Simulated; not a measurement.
# Angle-resolved view of bilayer NbS2Br2, part 3 of 3

Aim: the bands that angle-resolved photoemission would see on bilayer NbS2Br2, and the vacuum level.

DFT, LDA, plane-wave PAW, default files, scalar-relativistic (the session's first sound run).

So far, gap on the k-mesh (eV): step 2 (the crystal that the slab is cut from) 1.34.

## 6. Constant-energy maps

This step: DFT, LDA, plane-wave PAW, default files, scalar-relativistic.

Analysers record intensity over the zone at fixed energy, so the same weights are taken on a square grid of wave vectors.

input.yaml reads:

```yaml
crystal:
  lattice:
    - [6.6243185221, 1.0e-10, 0.0]
    - [-3.271995555, 5.7598299429, 0.0]
    - [0.0, 0.0, 25.8150256442]
  atoms:
    - { symbol: S, position: [0.3159605163, 0.3159605163, 0.6902645785] }
    - { symbol: Br, position: [0.1849010291, 0.7785265763, 0.6702808682] }
    - { symbol: Br, position: [0.7785265763, 0.1849010291, 0.6702808682] }
    - { symbol: S, position: [0.5662955483, 0.5662955483, 0.6465234985] }
    - { symbol: Nb, position: [0.4217229987, 0.1696647815, 0.6133027879] }
    - { symbol: Nb, position: [0.1696647815, 0.4217229987, 0.6133027879] }
    - { symbol: S, position: [0.0254655816, 0.0254655816, 0.5790627168] }
    - { symbol: Br, position: [0.4072630861, 0.8161789873, 0.5572966476] }
    - { symbol: Br, position: [0.8161789873, 0.4072630861, 0.5572966476] }
    - { symbol: S, position: [0.2775752607, 0.2775752607, 0.5360739779] }
    - { symbol: S, position: [0.6463275316, 0.6463275316, 0.4639260221] }
    - { symbol: Br, position: [0.5166397062, 0.107723805, 0.4427033524] }
    - { symbol: Br, position: [0.107723805, 0.5166397062, 0.4427033524] }
    - { symbol: S, position: [0.8984372107, 0.8984372107, 0.4209372832] }
    - { symbol: Nb, position: [0.7542380108, 0.5021797936, 0.3866972121] }
    - { symbol: Nb, position: [0.5021797936, 0.7542380108, 0.3866972121] }
    - { symbol: S, position: [0.357607244, 0.357607244, 0.3534765015] }
    - { symbol: Br, position: [0.7390017632, 0.145376216, 0.3297191318] }
    - { symbol: Br, position: [0.145376216, 0.7390017632, 0.3297191318] }
    - { symbol: S, position: [0.607942276, 0.607942276, 0.3097354215] }
kpoints:
  mp_grid: { grid: [6, 6, 1] }
scf:
  occupations: { method: fermi_dirac, width: 0.02 }
  n_extra_bands: 26
hamiltonian:
  xc: lda
  pseudopotentials: { kind: paw }
output:
  forces: true
  write_potential: true
  volumetric_format: []
  eigenstates:
    kpoints:
      - [0.2872979, -0.267663, 0.0]
      - [0.3466897, -0.2969988, 0.0]
      - [0.4060816, -0.3263346, 0.0]
      - [0.4654734, -0.3556704, 0.0]
      - [-0.4751347, -0.3850063, 0.0]
      - [-0.4157429, -0.4143421, 0.0]
      # [... 305 more points ...]
      - [-0.0593918, 0.0293358, 0.0]
      - [0.0, 0.0, 0.0]
    e_range: [-3.0, 1.5]
    unfold:
      supercell_matrix: [[1, 0, 0], [0, 1, 0], [0, 0, 1]]
      layers:
        axis: 3
        edges: [0.154787, 0.403817, 0.405917, 0.594083, 0.596182, 0.845211]
```

Run with:

```console
$ dft run input.yaml --threads 4 --pin off --max-ram 14336MiB --backend cpu --events-out ev --progress --plain --runs-dir out
```

The job ended after 9.7 min (4 threads of Arm Neoverse V2, shared host; peak memory 12 GiB; 39 min of CPU time).

Numbers from this step:

| Property | Result |
| --- | --- |
| free energy | -46294.9224 eV |
| Fermi energy | 0.7962 eV |
| gap on the k-mesh | 1.222 eV |
| ionisation potential, upper face | 5.606 eV |
| upper vacuum level less the lowest empty level (Kohn–Sham affinity) | 4.384 eV |
| ionisation potential, lower face | 5.606 eV |

A(k, E = -0.30 eV), top over kx and ky. Zero: valence-band maximum; centre [0, 0, 0]; axes [1, 0, 0], [0, 1, 0].

Values in eV⁻¹, 12 rows by 16 columns, each cell a mean:
```
1.00 0.96 0.96 0.99 1.05 1.09 1.06 0.96 0.93 0.95 0.96 0.94 0.92 0.91 0.89 0.88
0.92 0.92 0.94 0.95 0.98 1.00 0.97 0.91 0.91 0.99 1.02 1.00 0.97 0.95 0.93 0.94
0.87 0.88 0.90 0.91 0.93 0.95 0.95 0.95 1.00 1.10 1.12 1.07 0.99 0.95 0.96 1.02
0.88 0.88 0.89 0.89 0.89 0.91 0.95 1.03 1.14 1.22 1.19 1.06 0.94 0.90 0.96 1.08
0.92 0.91 0.90 0.88 0.87 0.89 0.97 1.10 1.21 1.24 1.16 1.02 0.94 0.93 0.99 1.09
0.97 0.94 0.93 0.91 0.90 0.95 1.05 1.16 1.20 1.15 1.05 0.97 0.95 0.96 1.00 1.04
1.04 1.00 0.96 0.95 0.97 1.05 1.15 1.20 1.16 1.05 0.95 0.90 0.91 0.93 0.94 0.97
1.09 0.99 0.93 0.94 1.02 1.16 1.24 1.21 1.10 0.97 0.89 0.87 0.88 0.90 0.91 0.92
1.08 0.96 0.90 0.94 1.06 1.19 1.22 1.14 1.03 0.95 0.91 0.89 0.89 0.89 0.88 0.88
1.02 0.96 0.95 0.99 1.07 1.12 1.10 1.00 0.95 0.95 0.95 0.93 0.91 0.90 0.88 0.87
0.94 0.93 0.95 0.97 1.00 1.02 0.99 0.91 0.91 0.97 1.00 0.98 0.95 0.94 0.92 0.92
0.88 0.89 0.91 0.92 0.94 0.96 0.95 0.93 0.96 1.06 1.09 1.05 0.99 0.96 0.96 1.00
```
Columns: kx (Å⁻¹) from -0.676 to 0.676; rows upwards: ky (Å⁻¹) from -0.676 to 0.676.

A(k, E = -0.80 eV), top over kx and ky. Zero: valence-band maximum; centre [0, 0, 0]; axes [1, 0, 0], [0, 1, 0].

Ten even steps from '_' (0.61 eV⁻¹) to '@' (1.33 eV⁻¹):
```
::......::==##%%%%%%##==::....::::::......________
......::--==**######++--....::::----::::....______
__....::::--==++**++--::....::==++====--::....____
____....::::--====--::....::==******++==::::......
______......::::--::......--**%%%%##**==--::....::
__________......::::....::==%%@@%%%%##==::....::--
______________........::--**@@@@@@%%**--......--++
____________________..::--##@@@@@@%%++::....::==##
..____________________..--**%%@@%%++--......--**@@
......________________..::==**##++--::....::==##%%
::::......______________..::------::....::--++##%%
----::::....______________..............::--==**##
++==--::::....______________________....::::--==++
##**==--::..............______________....::::----
%%##++--::....::------::..______________......::::
%%##==::....::--++##**==::..________________......
@@**--......--++%%@@%%**--..____________________..
##==::....::++%%@@@@@@##--::..____________________
++--......--**%%@@@@@@**--::........______________
--::....::==##%%%%@@%%==::....::::......__________
::....::--==**##%%%%**--......::--::::......______
......::::==++******==::....::--====--::::....____
____....::--====++==::....::--++**++==--::::....__
______....::::----::::....--++######**==--::......
________......::::::....::==##%%%%%%##==::......::
```
Columns: kx (Å⁻¹) from -0.676 to 0.676; rows upwards: ky (Å⁻¹) from -0.676 to 0.676.

Levels are drawn here with a half width of 0.2 eV, so heights of A(k,E) don't compare between steps with other widths.

In the map at -0.30 eV the intensity peaks 0.25 Å⁻¹ from the map's centre (the map runs past the first zone), and 100 % of the points pass 30 % of that peak; the grid step of 0.06 Å⁻¹ is coarse against sharp contours.

## 7. Results

```
ionisation potential          : 5.61 eV
electron affinity (Kohn–Sham) : 4.38 eV
```

What this shows: The valence top of bilayer NbS2Br2 lies 5.61 eV below the vacuum and the lowest empty level 4.38 eV. At 21.2 eV the valence spectrum has its highest listed peaks within 9.55 eV at 0.2 eV (Nb 4d), 2.1 eV (Br 4p) and 3.6 eV (Br 4p). At 1486.7 eV the valence spectrum has its highest listed peaks within 13 eV at 2.1 eV (Br 4p), 3.6 eV (Br 4p) and 11.1 eV (S 3s), and the deeper Br 4s line at 14.7 eV is higher still. The shell named is the one with most of the intensity, cross sections included, not always the one with most states there. In the main run, from 1486.7 eV towards hard X-rays the Br 4s share grows by 19 points, as its cross section falls more slowly with photon energy than those of the shells it gains on. With PBEsol, the ionisation potential moves from 5.61 to 5.41 eV. The structure comes from a computed Materials Project entry, not from a measurement. The in-plane lattice is the parent's, not this functional's own, and band edges are sensitive to such strain. The affinity uses the Kohn–Sham gap, which is too small, so the true affinity is lower and the true ionisation potential usually higher.

[Logs are printed without paths, hosts, clocks, repeated set-up lines and the standing remarks that a program may print on its own settings, such as how far it seeks lower states.]

[Hosts, paths, dates, database ids (printed as entryN), source tags and the programs' standing remarks are cut or masked in the printed files.]

[Maps of the electrostatic potential energy from the program leave out the sawtooth potential of an applied field or a dipole correction, so their vacuum need not be flat; work functions include it.]
